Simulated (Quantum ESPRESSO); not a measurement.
# Bands by layer and vacuum level of bilayer MgCl2, part 3 of 6

How far below the vacuum do the levels of bilayer MgCl2 lie, and where along the normal do they sit?

Quantum ESPRESSO 7.5; DFT, PBEsol, plane waves, ultrasoft GBRV pseudopotentials, scalar-relativistic.

So far, gap on the k-mesh (eV): step 2 (the crystal that the slab is cut from) 4.77.

### Step 4. Self-consistent run

The self-consistent run comes first.

scf.in reads:

```
&control
  calculation = 'scf'
  prefix = 'pes'
  outdir = './tmp'
  pseudo_dir = './pp'
  tprnfor = .true.
/
&system
  ibrav = 0
  nat = 6
  ntyp = 2
  ecutwfc = 40.0
  ecutrho = 200.0
  occupations = 'smearing'
  nbnd = 35
  smearing = 'fd'
  degauss = 0.00147
/
&electrons
  conv_thr = 3.6e-08
  mixing_beta = 0.3
  electron_maxstep = 120
  mixing_mode = 'local-TF'
/
ATOMIC_SPECIES
Cl 35.4500 cl_pbesol_v1.4.uspp.F.UPF
Mg 24.3050 mg_pbesol_v1.4.uspp.F.UPF
CELL_PARAMETERS angstrom
 3.933483200 0.000000000 0.000000000
 0.000000000 3.933483200 0.000000000
 0.000000000 0.000000000 23.326279140
ATOMIC_POSITIONS crystal
Cl 0.000000000 0.500000000 0.660904870
Mg 0.500000000 0.500000000 0.605099680
Cl 0.500000000 0.000000000 0.549782470
Cl 0.000000000 0.500000000 0.450217530
Mg 0.500000000 0.500000000 0.394900310
Cl 0.500000000 0.000000000 0.339095130
K_POINTS automatic
8 8 1 0 0 0
```

Run with:

```sh
$ OMP_NUM_THREADS=1 mpirun -n 4 pw.x -nk 4 -in scf.in > scf.out
```

What it wrote:

```text
[banner, memory and clock lines left out]
Program PWSCF v.7.5 starts

          URL

     Message from routine setup:
     using ibrav=0 with symmetry is DISCOURAGED, use correct ibrav instead

     G-vector sticks info

     bravais-lattice index     =            0
     lattice parameter (alat)  =       7.4332  a.u.
     unit-cell volume          =    2435.5479 (a.u.)^3
     number of atoms/cell      =            6
     number of atomic types    =            2
     number of electrons       =        48.00
     number of Kohn-Sham states=           35
     kinetic-energy cutoff     =      40.0000  Ry
     charge density cutoff     =     200.0000  Ry
     scf convergence threshold =      3.6E-08
     mixing beta               =       0.3000
     number of iterations used =            8  local-TF  mixing
     Exchange-correlation= SLA  PW   PSX  PSC
                           (   1   4  10   8   0   0   0)

     celldm(1)=   7.433206  celldm(2)=   0.000000  celldm(3)=   0.000000
     celldm(4)=   0.000000  celldm(5)=   0.000000  celldm(6)=   0.000000

     crystal axes: (cart. coord. in units of alat)
               a(1) = (   1.000000   0.000000   0.000000 )
               a(2) = (   0.000000   1.000000   0.000000 )
               a(3) = (   0.000000   0.000000   5.930184 )

     reciprocal axes: (cart. coord. in units 2 pi/alat)
               b(1) = (  1.000000  0.000000  0.000000 )
               b(2) = (  0.000000  1.000000  0.000000 )
               b(3) = (  0.000000  0.000000  0.168629 )

     PseudoPot. # 1 for Cl read from file:
     ./pp/cl_pbesol_v1.4.uspp.F.UPF
     Pseudo is Ultrasoft + core correction, Zval =  7.0
     Generated by new atomic code, or converted to UPF format
     Using radial grid of  909 points,  6 beta functions with:
                l(1) =   0
                l(2) =   0
                l(3) =   1
                l(4) =   1
                l(5) =   2
                l(6) =   2
     Q(r) pseudized with  8 coefficients,  rinner =    1.300   1.300   1.300
                                                       1.300   1.300

     PseudoPot. # 2 for Mg read from file:
     ./pp/mg_pbesol_v1.4.uspp.F.UPF
     Pseudo is Ultrasoft, Zval = 10.0
     Generated by new atomic code, or converted to UPF format
     Using radial grid of  821 points,  7 beta functions with:
                l(1) =   0
                l(2) =   0
                l(3) =   0
                l(4) =   1
                l(5) =   1
                l(6) =   2
                l(7) =   2
     Q(r) pseudized with  8 coefficients,  rinner =    1.200   1.200   1.200
                                                       1.200   1.200

     atomic species   valence    mass     pseudopotential
     Cl                7.00    35.45000     Cl( 1.00)
     Mg               10.00    24.30500     Mg( 1.00)

      8 Sym. Ops. (no inversion) found

   Cartesian axes

     site n.     atom                  positions (alat units)
         1        Cl     tau(   1) = (   0.0000000   0.5000000   3.9192875  )
         2        Mg     tau(   2) = (   0.5000000   0.5000000   3.5883524  )
         3        Cl     tau(   3) = (   0.5000000   0.0000000   3.2603112  )
         4        Cl     tau(   4) = (   0.0000000   0.5000000   2.6698728  )
         5        Mg     tau(   5) = (   0.5000000   0.5000000   2.3418315  )
         6        Cl     tau(   6) = (   0.5000000   0.0000000   2.0108965  )

     number of k points=    15  Fermi-Dirac smearing, width (Ry)=  0.0015
                       cart. coord. in units 2pi/alat
        k(    1) = (   0.0000000   0.0000000   0.0000000), wk =   0.0312500
        k(    2) = (   0.0000000   0.1250000   0.0000000), wk =   0.1250000
        k(    3) = (   0.0000000   0.2500000   0.0000000), wk =   0.1250000
        k(    4) = (   0.0000000   0.3750000   0.0000000), wk =   0.1250000
        k(    5) = (   0.0000000  -0.5000000   0.0000000), wk =   0.0625000
        k(    6) = (   0.1250000   0.1250000   0.0000000), wk =   0.1250000
        k(    7) = (   0.1250000   0.2500000   0.0000000), wk =   0.2500000
        k(    8) = (   0.1250000   0.3750000   0.0000000), wk =   0.2500000
        k(    9) = (   0.1250000  -0.5000000   0.0000000), wk =   0.1250000
        k(   10) = (   0.2500000   0.2500000   0.0000000), wk =   0.1250000
        k(   11) = (   0.2500000   0.3750000   0.0000000), wk =   0.2500000
        k(   12) = (   0.2500000  -0.5000000   0.0000000), wk =   0.1250000
        k(   13) = (   0.3750000   0.3750000   0.0000000), wk =   0.1250000
        k(   14) = (   0.3750000  -0.5000000   0.0000000), wk =   0.1250000
        k(   15) = (  -0.5000000  -0.5000000   0.0000000), wk =   0.0312500

     Dense  grid:   116283 G-vectors     FFT dimensions: (  36,  36, 200)

     Smooth grid:    83057 G-vectors     FFT dimensions: (  30,  30, 180)

     Initial potential from superposition of free atoms

     starting charge      47.3995, renormalised to      48.0000

     negative rho (up, down):  6.473E-02 0.000E+00
     Starting wfcs are   26 randomized atomic wfcs +    9 random wfcs

     per-process dynamical memory:    99.8 Mb

     Self-consistent Calculation

     iteration #  1     ecut=    40.00 Ry     beta= 0.30
     Davidson diagonalization with overlap
     ethr =  1.00E-02,  avg # of iterations =  8.3

     Threshold (ethr) on eigenvalues was too large:
     Diagonalizing with lowered threshold

     Davidson diagonalization with overlap
     ethr =  4.43E-04,  avg # of iterations =  3.9

     negative rho (up, down):  6.523E-02 0.000E+00

     total energy              =    -383.87008574 Ry
     estimated scf accuracy    <       0.21183288 Ry

     iteration #  2     ecut=    40.00 Ry     beta= 0.30
     Davidson diagonalization with overlap
     ethr =  4.41E-04,  avg # of iterations =  1.0

     negative rho (up, down):  6.625E-02 0.000E+00

     total energy              =    -383.79655291 Ry
     estimated scf accuracy    <       0.13897813 Ry

     iteration #  3     ecut=    40.00 Ry     beta= 0.30
     Davidson diagonalization with overlap
     ethr =  2.90E-04,  avg # of iterations =  4.1

     negative rho (up, down):  6.402E-02 0.000E+00

     total energy              =    -383.81724545 Ry
     estimated scf accuracy    <       0.01154284 Ry

     iteration #  4     ecut=    40.00 Ry     beta= 0.30
     Davidson diagonalization with overlap
     ethr =  2.40E-05,  avg # of iterations =  6.7

     negative rho (up, down):  5.870E-02 0.000E+00

     total energy              =    -383.81350062 Ry
     estimated scf accuracy    <       0.00685647 Ry

     iteration #  5     ecut=    40.00 Ry     beta= 0.30
     Davidson diagonalization with overlap
     ethr =  1.43E-05,  avg # of iterations =  4.7

     negative rho (up, down):  5.948E-02 0.000E+00

     total energy              =    -383.81425582 Ry
     estimated scf accuracy    <       0.00032102 Ry

     iteration #  6     ecut=    40.00 Ry     beta= 0.30
     Davidson diagonalization with overlap
     ethr =  6.69E-07,  avg # of iterations =  7.1

     negative rho (up, down):  6.291E-02 0.000E+00

     total energy              =    -383.81431845 Ry
     estimated scf accuracy    <       0.00016301 Ry

     iteration #  7     ecut=    40.00 Ry     beta= 0.30
     Davidson diagonalization with overlap
     ethr =  3.40E-07,  avg # of iterations =  3.8

     negative rho (up, down):  6.304E-02 0.000E+00

     total energy              =    -383.81433478 Ry
     estimated scf accuracy    <       0.00000973 Ry

     iteration #  8     ecut=    40.00 Ry     beta= 0.30
     Davidson diagonalization with overlap
     ethr =  2.03E-08,  avg # of iterations =  4.0

     negative rho (up, down):  6.162E-02 0.000E+00

     total energy              =    -383.81433349 Ry
     estimated scf accuracy    <       0.00000454 Ry

     iteration #  9     ecut=    40.00 Ry     beta= 0.30
     Davidson diagonalization with overlap
     ethr =  9.45E-09,  avg # of iterations =  2.8

     negative rho (up, down):  6.159E-02 0.000E+00

     total energy              =    -383.81433324 Ry
     estimated scf accuracy    <       0.00000153 Ry

     iteration # 10     ecut=    40.00 Ry     beta= 0.30
     Davidson diagonalization with overlap
     ethr =  3.19E-09,  avg # of iterations =  1.1

     negative rho (up, down):  6.155E-02 0.000E+00

     total energy              =    -383.81432926 Ry
     estimated scf accuracy    <       0.00000123 Ry

     iteration # 11     ecut=    40.00 Ry     beta= 0.30
     Davidson diagonalization with overlap
     ethr =  2.57E-09,  avg # of iterations =  6.4

     negative rho (up, down):  6.145E-02 0.000E+00

     total energy              =    -383.81432903 Ry
     estimated scf accuracy    <       0.00000027 Ry

     iteration # 12     ecut=    40.00 Ry     beta= 0.30
     Davidson diagonalization with overlap
     ethr =  5.57E-10,  avg # of iterations =  1.2

     negative rho (up, down):  6.129E-02 0.000E+00

     total energy              =    -383.81432871 Ry
     estimated scf accuracy    <       0.00000018 Ry

     iteration # 13     ecut=    40.00 Ry     beta= 0.30
     Davidson diagonalization with overlap
     ethr =  3.69E-10,  avg # of iterations =  2.0

     negative rho (up, down):  6.127E-02 0.000E+00

     total energy              =    -383.81432878 Ry
     estimated scf accuracy    <       0.00000006 Ry

     iteration # 14     ecut=    40.00 Ry     beta= 0.30
     Davidson diagonalization with overlap
     ethr =  1.17E-10,  avg # of iterations =  1.0

     negative rho (up, down):  6.130E-02 0.000E+00

     total energy              =    -383.81432887 Ry
     estimated scf accuracy    <       0.00000004 Ry

     iteration # 15     ecut=    40.00 Ry     beta= 0.30
     Davidson diagonalization with overlap
     ethr =  8.72E-11,  avg # of iterations =  2.0

     negative rho (up, down):  6.131E-02 0.000E+00

     End of self-consistent calculation

          k = 0.0000 0.0000 0.0000 ( 10465 PWs)   bands (ev):

   -77.3466 -77.3466 -44.3282 -44.3281 -44.3023 -44.3023 -44.2998 -44.2998
   -17.4547 -17.2634 -16.9966 -16.8546  -6.3341  -6.0387  -5.7545  -5.7545
    -5.6051  -5.6050  -5.2348  -4.6794  -4.4616  -4.4616  -4.3414  -4.3414
     0.7228   1.4729   2.1134   2.2981   3.4389   3.6679   4.0756   4.4335
     4.8009   5.5645   6.0830

          k = 0.0000 0.1250 0.0000 ( 10461 PWs)   bands (ev):

   -77.3466 -77.3466 -44.3281 -44.3281 -44.3026 -44.3023 -44.3001 -44.2998
   -17.4178 -17.2367 -16.9879 -16.8594  -6.3447  -6.2585  -5.8553  -5.7364
    -5.7260  -5.5858  -5.1855  -4.7921  -4.4759  -4.4445  -4.4294  -4.3408
     1.0485   1.6937   2.3242   2.5487   3.5854   3.7989   4.2701   4.5577
     4.9152   5.6133   5.9735

          k = 0.0000 0.2500 0.0000 ( 10445 PWs)   bands (ev):

   -77.3465 -77.3465 -44.3280 -44.3280 -44.3034 -44.3023 -44.3008 -44.2998
   -17.3179 -17.1677 -16.9703 -16.8805  -6.7597  -6.5127  -6.0359  -5.8424
    -5.6547  -5.5378  -5.1397  -5.0622  -4.6442  -4.4329  -4.4054  -4.3396
     1.7535   2.0579   2.8789   3.2284   4.0092   4.1585   4.6471   4.7457
     5.0974   5.6975   5.9216

          k = 0.0000 0.3750 0.0000 ( 10381 PWs)   bands (ev):

   -77.3465 -77.3465 -44.3279 -44.3279 -44.3041 -44.3023 -44.3015 -44.2997
   -17.1859 -17.0870 -16.9653 -16.9296  -7.1611  -6.8457  -6.2243  -5.7941
    -5.5804  -5.4862  -5.2803  -5.0538  -4.8000  -4.4512  -4.3793  -4.3291
     2.2252   2.4518   3.6480   3.8810   4.3337   4.6171   4.7765   4.9577
     5.3854   5.4593   5.8870

          k = 0.0000-0.5000 0.0000 ( 10346 PWs)   bands (ev):

[...]
5.2838   5.7818   5.8843

          k = 0.1250 0.1250 0.0000 ( 10459 PWs)   bands (ev):

[...]
5.0199   5.6379   5.6671

          k = 0.1250 0.2500 0.0000 ( 10411 PWs)   bands (ev):

[...]
5.1556   5.3388   5.6702

          k = 0.1250 0.3750 0.0000 ( 10413 PWs)   bands (ev):

[...]
5.3086   5.4253   5.6971

          k = 0.1250-0.5000 0.0000 ( 10356 PWs)   bands (ev):

[...]
5.5586   5.6758   5.7144

          k = 0.2500 0.2500 0.0000 ( 10437 PWs)   bands (ev):

[...]
5.0510   5.4161   5.5580

          k = 0.2500 0.3750 0.0000 ( 10416 PWs)   bands (ev):

[...]
5.3723   5.5919   5.6366

          k = 0.2500-0.5000 0.0000 ( 10372 PWs)   bands (ev):

[...]
5.5710   5.6590   5.9670

          k = 0.3750 0.3750 0.0000 ( 10382 PWs)   bands (ev):

[...]
5.5439   5.9207   6.0419

          k = 0.3750-0.5000 0.0000 ( 10348 PWs)   bands (ev):

   -77.3465 -77.3465 -44.3277 -44.3277 -44.3043 -44.3040 -44.3017 -44.3014
   -16.9654 -16.9561 -16.8928 -16.8838  -7.3481  -7.0544  -6.2881  -5.9093
    -5.8646  -5.6967  -5.3024  -5.2258  -5.1949  -5.1820  -4.8043  -4.4777
     2.5819   2.6095   3.2906   3.3582   4.0186   4.3138   5.2496   5.5352
     5.9623   6.3910   6.6933

          k =-0.5000-0.5000 0.0000 ( 10372 PWs)   bands (ev):

   -77.3465 -77.3465 -44.3277 -44.3276 -44.3043 -44.3043 -44.3017 -44.3017
   -16.9429 -16.9429 -16.8709 -16.8708  -7.4376  -7.0842  -6.2951  -5.8935
    -5.8849  -5.5037  -5.4018  -5.4018  -5.1900  -5.1900  -4.9299  -4.4978
     2.3923   2.3923   3.1986   3.1986   3.8414   4.4107   5.1179   5.6229
     6.3484   7.0242   7.3038

     the Fermi energy is    -3.1275 ev

!    total energy              =    -383.81432887 Ry
     estimated scf accuracy    <          7.9E-09 Ry
     smearing contrib. (-TS)   =       0.00000000 Ry
     internal energy E=F+TS    =    -383.81432887 Ry

     The total energy is F=E-TS. E is the sum of the following terms:
     one-electron contribution =   -1664.40354653 Ry
     hartree contribution      =     828.91121619 Ry
     xc contribution           =     -70.78520437 Ry
     ewald contribution        =     522.46320584 Ry

     convergence has been achieved in  15 iterations

     negative rho (up, down):  6.131E-02 0.000E+00

     Forces acting on atoms (cartesian axes, Ry/au):

     atom    1 type  1   force =     0.00000000    0.00000000    0.00128411
     atom    2 type  2   force =     0.00000000    0.00000000    0.00143722
     atom    3 type  1   force =     0.00000000    0.00000000    0.00048897
     atom    4 type  1   force =     0.00000000    0.00000000   -0.00048897
     atom    5 type  2   force =     0.00000000    0.00000000   -0.00143722
     atom    6 type  1   force =     0.00000000    0.00000000   -0.00128411

     Total force =     0.002812     Total SCF correction =     0.000308
     SCF correction compared to forces is large: reduce conv_thr to get better values

     XML data file, charge density, pseudopotentials, collected wavefunctions

                                        0.00s GPU  (     312 calls)
```

Elapsed: 46 s, on 4 MPI ranks of Arm Neoverse V2, shared host.

Numbers from this step:

```yaml
free_energy: -5222.0600 eV
fermi_energy: -3.127 eV
```

### Step 5. Planar potential and vacuum level

pp.x writes the bare plus Hartree potential and average.x takes its planar mean, whose flat part in the vacuum is the vacuum level.

pp.in reads:

```
&inputpp
  prefix = 'pes'
  outdir = './tmp'
  filplot = 'v.dat'
  plot_num = 11
/
```

average.in reads:

```
1
v.dat
1.0
400
3
3.779
```

Run with:

```sh
$ OMP_NUM_THREADS=1 pp.x -in pp.in > pp.out
$ OMP_NUM_THREADS=1 average.x < average.in > average.out
```

What it wrote:

```text
[banner, memory and clock lines left out]
Program POST-PROC v.7.5 starts

          URL

     ./tmp/pes.save/

     IMPORTANT: XC functional enforced from input :
     Exchange-correlation= PBESOL
                           (   1   4  10   8   0   0   0)
     Any further DFT definition will be discarded
     Please, verify this is what you really want

     G-vector sticks info

     negative rho (up, down):  6.131E-02 0.000E+00

     Calling punch_plot, plot_num =  11
     Writing data to file  v.dat
     Message from routine chdens:
     namelist plot not found or invalid, exiting
```

The job ended after 2.2 s (1 MPI rank).

This step gave:

* ionisation potential, upper face: 8.047 eV
* upper vacuum level less the lowest empty level (Kohn–Sham affinity): 3.007 eV
* ionisation potential, lower face: 8.047 eV

The planar mean, electrostatic potential oscillates, so the rows of the table below give means over windows of 0.5 Å about each position, cut where the curve ends. Its maxima inside the range that stand out by 2 % of the span (Å: eV): 8.63: 0.868, 9.80: 0.777, 11.66: 6.94, 13.53: 0.777, 14.70: 0.868. Its minima: 7.93: -4.91, 9.21: -1.86, 10.44: -4.90, 12.89: -4.90, 14.11: -1.86, 15.40: -4.91.

From the valence-band maximum. The planar mean, electrostatic potential by z; means over each step:

z (Å), planar mean, electrostatic potential (eV) and a bar from the least value:
```
      0.0       8.05 ##############################
      0.5       8.05 ##############################
      1.0       8.05 ##############################
      1.5       8.05 ##############################
      2.0       8.05 ##############################
      2.5       8.05 ##############################
      3.0       8.05 ##############################
      3.5       8.05 ##############################
      4.0       8.05 ##############################
      4.5       8.05 ##############################
      5.0       8.05 ##############################
      5.5       8.04 ##############################
      6.0       7.99 ##############################
      6.5       7.76 #############################
      7.0       6.46 ##########################
      7.5       0.79 ############
      8.0      -4.11 
      8.5       0.00 ##########
      9.0      -0.97 ########
      9.5      -0.62 #########
     10.0      -0.68 #########
     10.5      -4.13 
     11.0       2.18 ################
     11.5       6.57 ##########################
     12.0       5.80 ########################
     12.5      -0.65 #########
     13.0      -3.74 #
     13.5       0.24 ###########
     14.0      -1.35 #######
     14.5      -0.09 ##########
     15.0      -1.42 #######
     15.5      -3.70 #
     16.0       3.47 ###################
     16.5       7.16 ############################
     17.0       7.89 ##############################
     17.5       8.02 ##############################
     18.0       8.04 ##############################
     18.5       8.05 ##############################
     19.0       8.05 ##############################
     19.5       8.05 ##############################
     20.0       8.05 ##############################
     20.5       8.05 ##############################
     21.0       8.05 ##############################
     21.5       8.05 ##############################
     22.0       8.05 ##############################
     22.5       8.05 ##############################
     23.0       8.05 ##############################
```

[end of part 3 of 6]

[Logs are printed without paths, hosts, clocks, repeated set-up lines and the standing remarks that a program may print on its own settings, such as how far it seeks lower states.]

[Hosts, paths, dates, database ids (printed as entryN), source tags and the programs' standing remarks are cut or masked in the printed files.]

[Maps of the electrostatic potential energy from the unnamed code leave out the sawtooth potential of an applied field or a dipole correction, so their vacuum need not be flat; work functions include it.]
